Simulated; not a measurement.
**Functionals, potentials and the resistivity of NbB2 (P6/mmm)**

Aim: compare λ and ρ(T) of NbB2 (P6/mmm) across functionals, potentials and cells. The first relaxation steps of the session are not shown, so no cell shown is the starting entry, unless a step says so.

Calculated with an electronic-structure code; DFT PBEsol, scalar-relativistic, plane waves, PAW, in the first sound run; inputs show where later runs differ.

The experiments to compare with:

For NbB2 (arc-melted stoichiometric polycrystal), “Evidence of unconventional superconductivity in the Ni-doped NbB2 system” (2018, arxiv:1810.09976) gives, by specific heat, Debye fit: Sommerfeld coefficient γ (normal-state electronic specific heat coefficient) 2.217 mJ/(mol K²).

## Step 1: The cell after earlier relaxation steps

The structure is hexagonal, space group P6/mmm (No. 191). The conventional cell has a = 3.094 Å, b = 3.094 Å, c = 3.293 Å, α = 90.00°, β = 90.00°, γ = 120.00°. Nearest to Nb lie 12 B at 2.43 Å. Nearest to B lie 3 B at 1.79 Å and 6 Nb at 2.43 Å. Farther neighbours are not listed.

## Step 2: Tight relaxation

Phonons are second derivatives about the minimum, so the remaining forces must be small: the thresholds are tightened. Earlier relaxation steps are not shown.

Contents of input.yaml:

```yaml
crystal:
  lattice:
    - [3.093926626, 0.0, 0.0]
    - [-1.546963313, 2.6794190555, 0.0]
    - [0.0, 0.0, 3.2926070874]
  atoms:
    - { symbol: Nb, position: [0.0, 0.0, 0.0] }
    - { symbol: B, position: [0.3333333333, 0.6666666667, 0.5] }
    - { symbol: B, position: [0.6666666667, 0.3333333333, 0.5] }
kpoints:
  mp_grid: { grid: [12, 12, 8] }
hamiltonian:
  xc: pbesol
scf:
  occupations: { method: methfessel_paxton, width: 0.2 }
output:
  forces: true
  stress: true
  eigenvalues: true
relax:
  adjacent_minimum: "off"
  f_tol: 0.001
  max_steps: 60
  cell: { stress_tol: 0.01 }
```

Run with:

```console
> dft run input.yaml --threads 8 --pin off --max-ram 16384MiB --backend cpu --events-out ev --progress --plain --runs-dir out
```

Numbers of over 12 decimals in the logs are rounded to 6 here.

Output:

```text
[the first part of the log is left out]
  E_paw        = -3168.494155  (= ΣΔE_a)
  E_vpaw       = -113.787247  (= ΣTr[D̂ρ^β])
  E_aug_tail   = 0.000004  (compensation charges beyond the density's cutoff)
  E_ewald      = -1558.965083
  E_core_change = 0.218131  (= ΣΔE_core)
  E_smearing   = -0.000716  (= −TS)
  E_closure    = 0.000000  (closes the sum)
  Σ components = -4803.155917   (vs F -4803.155917, Δ=0.00e0)
--- Forces (eV/Å), atoms counted from 1 ---
  atom   1  Nb    -0.00000000    -0.00000000     0.00000000
  atom   2  B     -0.00000000     0.00000000     0.00000000
  atom   3  B     -0.00000000    -0.00000000     0.00000000
  max |Σ_I F_I| component: 9.25e-17 eV/Å
--- Stress (GPa, compression-positive) ---
        0.006465       0.000000       0.000000
       -0.000000       0.006465       0.000000
        0.000000       0.000000       0.008368
  P = ⅓ Tr σ = 0.0071 GPa (0.071 kbar)
--- Band table (eV; the first three rows and the last of 95) ---
  k-point 0: bands = ["-36.9785", "-13.2022", "-12.7453", "-12.7453", "4.3057", "14.2584", "14.2584", "14.2861", "15.5258", "19.9185", "19.9185", "21.8588", "21.8588", "22.9304"]
  k-point 1: bands = ["-36.9748", "-13.2614", "-12.7407", "-12.7407", "4.5625", "13.4211", "14.4366", "14.4366", "16.2782", "19.0598", "19.0598", "21.3092", "21.3092", "22.9932"]
  k-point 2: bands = ["-36.9659", "-13.4012", "-12.7293", "-12.7293", "5.2617", "12.0194", "14.9648", "14.9648", "17.4874", "17.8783", "17.8783", "20.0170", "20.0170", "22.9477"]
  k-point 94: bands = ["-36.8495", "-13.3826", "-13.2313", "-13.2313", "8.4247", "8.4247", "12.4620", "14.2886", "14.2886", "20.9260", "23.3725", "23.3725", "23.8007", "23.8007"]
--- Relaxed structure (3 steps of the walk, 3 accepted, 1 SCFs on fresh bases) ---
  F+E_penalty+E_count = -4803.15591733 eV   max|allowed force component| = 4.441e-16 eV/Å   (the final SCF, on the basis selected at the relaxed cell)
  cell:  # Å, volume = 27.2908 Å³
    - [3.092408, 0.0, 0.0]
    - [-1.546204, 2.678104, 0.0]
    - [0.0, 0.0, 3.295278]
  atoms:
    - { symbol: Nb, position: [0, 0, 0.0] }
    - { symbol: B, position: [0.333333, 0.666667, 0.5] }
    - { symbol: B, position: [0.666667, 0.333333, 0.5] }
```

It took 2.7 s on 8 threads of Arm Neoverse V2, shared host; peak memory 0.35 GiB.

Little changed from the start: no atom moved by 0.005 Å and no cell edge by 0.1 %.

This step gave:

- pressure: 0.007100 GPa
- volume per atom: 9.097 Å³
- metallic on mesh: yes
- gap on the k-mesh: 0 eV

The largest force is now zero by symmetry and the largest stress component 0.0084 GPa.

## Step 3: Tight relaxation (LDA, PAW)

The cell is relaxed at this level, with tight thresholds.

This step: DFT LDA, scalar-relativistic, plane waves, PAW.

input.yaml, as its differences from that of step 2:

```diff
@@ -12,3 +12,3 @@
 hamiltonian:
-  xc: pbesol
+  xc: lda
 scf:
```

Total energies of two functionals don't compare.

Output:

```text
[the first part of the log is left out]
  E_paw        = -3110.272267  (= ΣΔE_a)
  E_vpaw       = -117.019683  (= ΣTr[D̂ρ^β])
  E_aug_tail   = 0.000001  (compensation charges beyond the density's cutoff)
  E_ewald      = -1568.272089
  E_core_change = 0.517363  (= ΣΔE_core)
  E_smearing   = -0.000492  (= −TS)
  E_closure    = 0.000000  (closes the sum)
  Σ components = -4744.500266   (vs F -4744.500266, Δ=0.00e0)
[...]
--- Stress (GPa, compression-positive) ---
       -0.000038       0.000000      -0.000000
        0.000000      -0.000038      -0.000000
       -0.000000      -0.000000       0.000027
  P = ⅓ Tr σ = -0.0000 GPa (-0.000 kbar)
--- Band table (eV; the first three rows and the last of 95) ---
[...]
--- Relaxed structure (5 steps of the walk, 5 accepted, 2 SCFs on fresh bases) ---
[...]
cell:  # Å, volume = 26.8071 Å³
    - [3.070901, 0.0, 0.0]
    - [-1.535451, 2.659478, 0.0]
    - [0.0, 0.0, 3.282364]
  atoms:
    - { symbol: Nb, position: [0, 0, 0.0] }
    - { symbol: B, position: [0.333333, 0.666667, 0.5] }
    - { symbol: B, position: [0.666667, 0.333333, 0.5] }
```

Run time: 3.3 s. Hardware: 8 threads; peak memory 0.35 GiB.

Step by step:

| step | energy less that of the first step (eV) | largest force component (eV/Å) | pressure (GPa) | volume (Å³) |
| --- | --- | --- | --- | --- |
| 1 | 0.0000 | 0.0000 | -5.55 | 27.30 |
| 2 | -0.0091 | 0.0000 | 0.71 | 26.74 |
| 3 | -0.0096 | 0.0000 | -0.02 | 26.81 |
| 4 | -0.0096 | 0.0000 | 0.00 | 26.81 |
| 5 | -0.0090 | 0.0000 | -0.03 | 26.81 |
| 6 | -0.0090 | 0.0000 | 0.00 | 26.81 |
| 7 | -0.0090 | 0.0000 | 0.00 | 26.81 |

The log counts 2 steps on a newly chosen plane-wave basis, not all of them marked here; energy and pressure can jump at such steps.

| conventional cell, symmetrised | before | after | change |
| --- | --- | --- | --- |
| a (Å) | 3.094 | 3.071 | -0.7 % |
| b (Å) | 3.094 | 3.071 | -0.7 % |
| c (Å) | 3.293 | 3.282 | -0.3 % |
| volume (Å³/atom) | 9.10 | 8.94 | -1.8 % |

Final coordinates:

```xyz
3
Lattice="3.0709 0.0000 0.0000 -1.5355 2.6595 0.0000 0.0000 0.0000 3.2824" Properties=species:S:1:pos:R:3 pbc="T T T"
Nb    0.0000    0.0000    0.0000
B     0.0000    1.7730    1.6412
B     1.5355    0.8865    1.6412
```

This step gave:

- pressure: -1.65e-5 GPa
- volume per atom: 8.936 Å³

The largest force is now zero by symmetry and the largest stress component 3.8e-5 GPa, small enough for phonons.

## Step 4: Resistivity: LDA at its own relaxed cell

The functional sets the lattice constant, the bands and the force constants.

Contents of input.yaml:

```yaml
crystal:
  lattice:
    - [3.0709011202, 0.0, 0.0]
    - [-1.5354505601, 2.6594783826, 0.0]
    - [0.0, 0.0, 3.2823643157]
  atoms:
    - { symbol: Nb, position: [0.0, 0.0, 0.0] }
    - { symbol: B, position: [0.3333333333, 0.6666666667, 0.5] }
    - { symbol: B, position: [0.6666666667, 0.3333333333, 0.5] }
kpoints:
  mp_grid: { grid: [9, 9, 6] }
hamiltonian:
  xc: lda
scf:
  occupations: { method: methfessel_paxton, width: 0.2 }
output:
  eigenvalues: true
phonons:
  method: dfpt
  qmesh: [3, 3, 2]
  temperatures: { t_max: 1000, t_step: 50 }
  qpath:
    path:
      - [[0.0, 0.0, 0.0], [0.5, 0.0, 0.0], [0.33333333, 0.33333333, 0.0], [0.0, 0.0, 0.0], [0.0, 0.0, 0.5], [0.5, 0.0, 0.5], [0.33333333, 0.33333333, 0.5], [0.0, 0.0, 0.5]]
      - [[0.5, 0.0, 0.5], [0.5, 0.0, 0.0]]
      - [[0.33333333, 0.33333333, 0.5], [0.33333333, 0.33333333, 0.0]]
    npoints: 10
  electrical_resistivity:
    mesh: [12, 12, 12]
    temperatures: [20.0, 50.0, 80.0, 100.0, 150.0, 200.0, 273.0, 300.0, 400.0, 500.0, 600.0, 800.0]
  superconductivity: { mesh: [12, 12, 12], eliashberg_equations: false }
```

Output:

```text
[...]
Crystal: 3 atoms, lattice volume = 26.807 Å³
Basis set: ecut = 420 eV, 551 PW (Γ), exchange–correlation on 48×48×48 points (8 copies of the dense FFT grid, shifted against one another)
Bands: 14, of which v1, the nominal top of the filled ones, is band 10 counted from 1 (9 counted from 0)
Symmetry: 24 space group operations
k-points: 48 of 486
[...]
SCF iter   1: F=—  HF=-4744.474179 eV  |F-HF|=—  |Δ(HF+E_count)|=         —  Δρ=6.22e-3  dr2=7.24e-3  ethr=1.77e-3  ⟨swp⟩=5.2  Hψ=3441  notcnv=0
[...]
SCF iter   8: F=-4744.472168 eV  HF=-4744.472168 eV  |F-HF|=1.82e-12  |Δ(HF+E_count)|=  2.36e-11  S|Δr|=    0.00e0  Δρ=8.20e-8  dr2=8.22e-13  ethr=1.00e-12  ⟨swp⟩=5.8  Hψ=2608  notcnv=0
SCF 1 converged in 8 iterations: F = -4744.472168 eV  dr2 = 8.22e-13
[...]
phonons: the bands overlap, so this run is a metal and interpolates without the dipole-dipole term. If the crystal is really an insulator or semiconductor, its LO-TO splitting is missing
NSCF: frozen V_eff on 48 k-points
[...]
DFPT response loops at q = (0, 0, 0) (fractional): preconditioner auto → Kerker (q_TF=auto, 2.576 Å⁻¹) (partly filled bands, converged f_vac=0.000); β = 1.00, the filter's whole step (`scf.mixing.beta` (0.50) is not read by the response loops under this deck's `scf.mixing.preconditioner`; to damp them name `kerker` or `kerker_dos`, under which they read `scf.mixing.beta`, and type it under 1.00, their step now; both keys bind the ground state too); Broyden in place of MSR1
[...]
SCF iter   1: F=—  HF=-4744.474179 eV  |F-HF|=—  |Δ(HF+E_count)|=         —  Δρ=6.22e-3  dr2=7.24e-3  ethr=1.77e-3  ⟨swp⟩=5.2  Hψ=3441  notcnv=0
[...]
SCF iter   8: F=-4744.472168 eV  HF=-4744.472168 eV  |F-HF|=0.00e0  |Δ(HF+E_count)|=  2.36e-11  S|Δr|=    0.00e0  Δρ=8.14e-8  dr2=8.07e-13  ethr=1.00e-12  ⟨swp⟩=2.0  Hψ=1322  notcnv=0
SCF 2 converged in 8 iterations: F = -4744.472168 eV  dr2 = 8.07e-13
[...]
SCF converged after 8 iterations
Stability not checked: this state was not tested for a lower state beside it, because cold or Methfessel-Paxton smearing, or corrected tetrahedra, fill the levels in a way that the test cannot read (fill_not_monotonic; see scf.lower_state_search)
Free energy (F): -4744.472168 eV
[...]
Internal energy: -4744.468330 eV  (E = F + TS)
E sigma→0 (E₀):  -4744.471209 eV
Entropy (-TS):   -0.003838 eV (-1.279 meV/atom)
Fermi energy:    18.806235 eV
[...]
--- Band table (eV; the first three rows and the last of 48) ---
  k-point 0: bands = [... 6 lower, 14.3930, 14.4273, 15.6694, 20.1636, 20.1636, 22.0462, 22.0462, 23.1923]
  k-point 1: bands = [... 6 lower, 14.7110, 14.7110, 16.8069, 18.8684, 18.8684, 21.1145, 21.1145, 23.3379]
  k-point 2: bands = [... 6 lower, 15.6389, 15.6389, 17.5079, 17.5079, 18.4994, 19.1975, 19.1975, 23.1683]
  k-point 47: bands = [... 6 lower, 12.6091, 14.4703, 14.4703, 21.1656, 23.7221, 23.7221, 24.0995, 24.0995]
--- Phonons (Γ-DFPT): 4 representative perturbations + reference (Σ response iterations 14) ---
  ASR residual: 8.466e-5 → 0.000e0 eV/Å²; symmetrization residual: 2.738e-8 eV/Å²
  ASR residual per site (eV/Å²): 8.47e-5 6.03e-6 6.03e-6
  Γ frequencies (cm⁻¹): 0.00 0.00 0.00 363.24 363.24 484.65 537.03 704.62 704.62
--- Phonons (arbitrary-q DFPT): 6 irreducible q on the 3×3×2 mesh ---
  q = [0.0000, 0.0000, 0.0000] (star 1, of the zone-centre solve; hermiticity 3.61e-9, symmetrization 8.78e-14): -0.00 -0.00 -0.00 363.24 363.24 484.65 537.03 704.62 704.62
  q = [0.0000, 0.0000, -0.5000] (star 1, 4 solved perturbations in 296 linear systems a pass and spin channel, the states on 100 of 486 k-point pairs; hermiticity 5.87e-13, symmetrization 2.94e-13): 145.66 145.66 231.45 417.85 417.85 567.69 568.06 791.14 791.14
  q = [0.0000, 0.3333, 0.0000] (star 6, 6 solved perturbations on 180 of 486 k-point pairs; hermiticity 9.48e-9, symmetrization 3.96e-14): 184.12 184.82 229.67 490.87 499.38 529.52 618.26 770.68 787.92
[...]
sum rule: each row above includes the acoustic sum rule's correction from the zone centre's row sums; it moved no ω² by more than (0.50 cm⁻¹)²
  mesh force constants: q→R imaginary residual 0.00e0; ASR residual 8.466e-5 → 0.000e0 eV/Å²; symmetrization residual 1.599e-14 eV/Å²
  interpolated dispersion: 93 rows × 9 modes
  density of states and harmonic sums: on the 24×24×20 q-mesh, interpolated from the force constants of a 3×3×2 supercell (no non-analytic term)
  largest difference from the sums on the solved wave vectors: F 2.19e-2 eV, S 3.62e-5 and C_V 1.43e-5 eV/K
  zero-point energy: 0.262753 eV/cell   skipped modes (ω ≤ 0): 3   left out of the sums: 2.89e-5 of the cell's modes: C_V's classical limit lies that fraction below 3 k_B per atom; for a crystal, a wire or a layer, F and S can be off by more, and a phonons.interpolated_qmesh denser along its periods is the remedy for the sampling
--- Electrical resistivity: potentials and phonons of a 3×3×2 supercell ---
  scattering by harmonic phonons alone, with no dipole-dipole term; scattering by other electrons, impurities, surfaces and spin disorder is left out, and so is spin–orbit coupling
  the resistivity is that of a variational response, whose dependence on the energy is improved iteratively
  at the Fermi level of each mesh (of a tensor a third of its trace):
           mesh   spin    states/(eV spin)  plasma energy (eV)         λ      λ_tr    ħω_log (meV)
       12×12×12                     0.4803              7.9014    0.8577    0.8204          25.043
          6×6×6                     0.5379              7.0530    1.0535    1.0276          22.528
          3×3×3                     0.6935              6.6767    1.1988    1.2505          23.255
  resistivity on the deck's mesh, µΩ·cm:
     T (K)       trace/3  mesh converged            xx            yy            zz    lowest order   relaxation time
     20.00     3.0793e-3              no     3.6575e-3     3.6575e-3     1.9228e-3       2.0119e-2         4.2166e-3
     50.00     3.0354e-1              no     3.2794e-1     3.2794e-1     2.5472e-1       5.4151e-1         3.4419e-1
     80.00      1.2737e0              no      1.3560e0      1.3560e0      1.1090e0        1.7059e0          1.3734e0
    100.00      2.1286e0              no      2.2636e0      2.2636e0      1.8587e0        2.6344e0          2.2646e0
    150.00      4.5297e0              no      4.8220e0      4.8220e0      3.9453e0        5.1833e0          4.7438e0
    200.00      7.1486e0              no      7.6183e0      7.6183e0      6.2092e0        7.9395e0          7.4317e0
    273.00      1.1178e1              no      1.1927e1      1.1927e1      9.6805e0        1.2142e1          1.1560e1
    300.00      1.2692e1              no      1.3548e1      1.3548e1      1.0982e1        1.3714e1          1.3110e1
    400.00      1.8276e1              no      1.9527e1      1.9527e1      1.5775e1        1.9517e1          1.8832e1
    500.00      2.3752e1              no      2.5393e1      2.5393e1      2.0470e1        2.5235e1          2.4447e1
    600.00      2.9105e1              no      3.1126e1      3.1126e1      2.5061e1        3.0864e1          2.9939e1
    800.00      3.9484e1              no      4.2238e1      4.2238e1      3.3977e1        4.1928e1          4.0599e1
  mean free path at 20 K (of a tensor a third of its trace): 59620 nm by what each carries, 23838 by the Fermi surface alone
  Hall coefficient in a weak field at 20 K (a third of the trace): -3.076e-10 m³/C (how far it moves between the two finest meshes is not known); by each state's relaxation time: -4.993e-10 m³/C; by a constant relaxation time: -1.044e-10 m³/C
[...]
the resistivity times a path that all electrons share, by the Fermi surface of the deck's mesh alone (a third of the trace): 7.007e-16 Ω·m²
  not converged in the mesh (λ; λ_tr; the resistivity at 20 K by 57.73 %; the resistivity at 50 K by 78.07 %; the resistivity at 80 K by 82.36 %; the resistivity at 100 K by 82.50 %; the resistivity at 150 K by 81.21 %; the resistivity at 200 K by 79.60 %; the resistivity at 273 K by 77.82 %; the resistivity at 300 K by 77.32 %; the resistivity at 400 K by 76.02 %; the resistivity at 500 K by 75.20 %; the resistivity [...]
  vibrations of 18 cells: unjudged by the run; compare a larger repeat
  the changes of the potential over all sites missed a rigid shift's by 0.00 % (the site terms' by 0.05 %)
  between the force constants' wavevectors the phonons are obtained by Fourier interpolation alone: along a vector of fewer than three repeats the shortest translation of the supercell is 6.565 Å, and under 7.500 Å the phonon self-energy is left out by default: enlarge phonons.supercell (under dfpt, phonons.qmesh)
--- Superconductivity: potentials and phonons of a 3×3×2 supercell ---
  pairing by harmonic phonons, in the closed forms alone; spin fluctuations are left out, and so is spin–orbit coupling
           mesh         λ    ħω_log (meV)  μ* declared at (meV)
       12×12×12    0.8577          25.043               40.649
          6×6×6    1.0535          22.528               38.278
          3×3×3    1.1988          23.255               34.016
  λ by the species' shares of the modes' patterns: Nb 0.6415, B 0.2163
  transition temperature on the deck's mesh (K), isotropic and anisotropic, restricted to the Fermi surface (FSR) and over the full bandwidth (FBW), and the last with the density of states resolved in a narrower window:
        μ*   McMillan   Allen–Dynes      iso. FSR      iso. FBW    aniso. FSR    aniso. FBW  narrow window
      0.08     17.492        18.672             -             -             -             -              -
      0.10     15.603        16.548             -             -             -             -              -
      0.12     13.774        14.529             -             -             -             -              -
      0.13     12.886        13.559             -             -             -             -              -
      0.14     12.016        12.616             -             -             -             -              -
      0.16     10.341        10.814             -             -             -             -              -
      0.20      7.284         7.568             -             -             -             -              -
  not judged without the Eliashberg equations: between neighbouring meshes, the two finest first, λ moves by 22.82 % and 13.79 %
  vibrations of 18 cells: unjudged by the run; compare a larger repeat
[...]
```

It took 39 s on 8 threads; peak memory 0.72 GiB; 4.4 min of CPU time.

This step gave:

```
zero point energy                                                              : 0.2628 eV/cell
share of imaginary modes in the plain interpolation between solved wavevectors : 0
highest frequency, solved or plainly interpolated                              : 832.6 cm⁻¹
Debye temperature (second moment)                                              : 972 K
resistivity at 300 K                                                           : 12.69 μΩ cm, mean of the axes
coupling constant λ                                                            : 0.8577
density of states at the Fermi level                                           : 0.4803 states/eV a spin and cell
log mean phonon energy ħω_log                                                  : 25.04 meV
transport coupling constant λ_tr                                               : 0.794, 0.794, 0.8731 (xx, yy, zz)
Drude plasma energy                                                            : 7.501, 7.501, 8.647 eV (xx, yy, zz)
resistivity times mean free path                                               : 7.665, 7.665, 5.692 × 10⁻¹⁶ Ω m² (xx, yy, zz)
second-moment phonon energy ħω₂                                                : 40.65 meV
```

(Part 1 of 5 ends here.)

[Logs are printed without paths, hosts, clocks, repeated set-up lines and the standing remarks that a program may print on its own settings, such as how far it seeks lower states.]

[Hosts, paths, dates, database ids (printed as entryN), source tags and the programs' standing remarks are cut or masked in the printed files.]
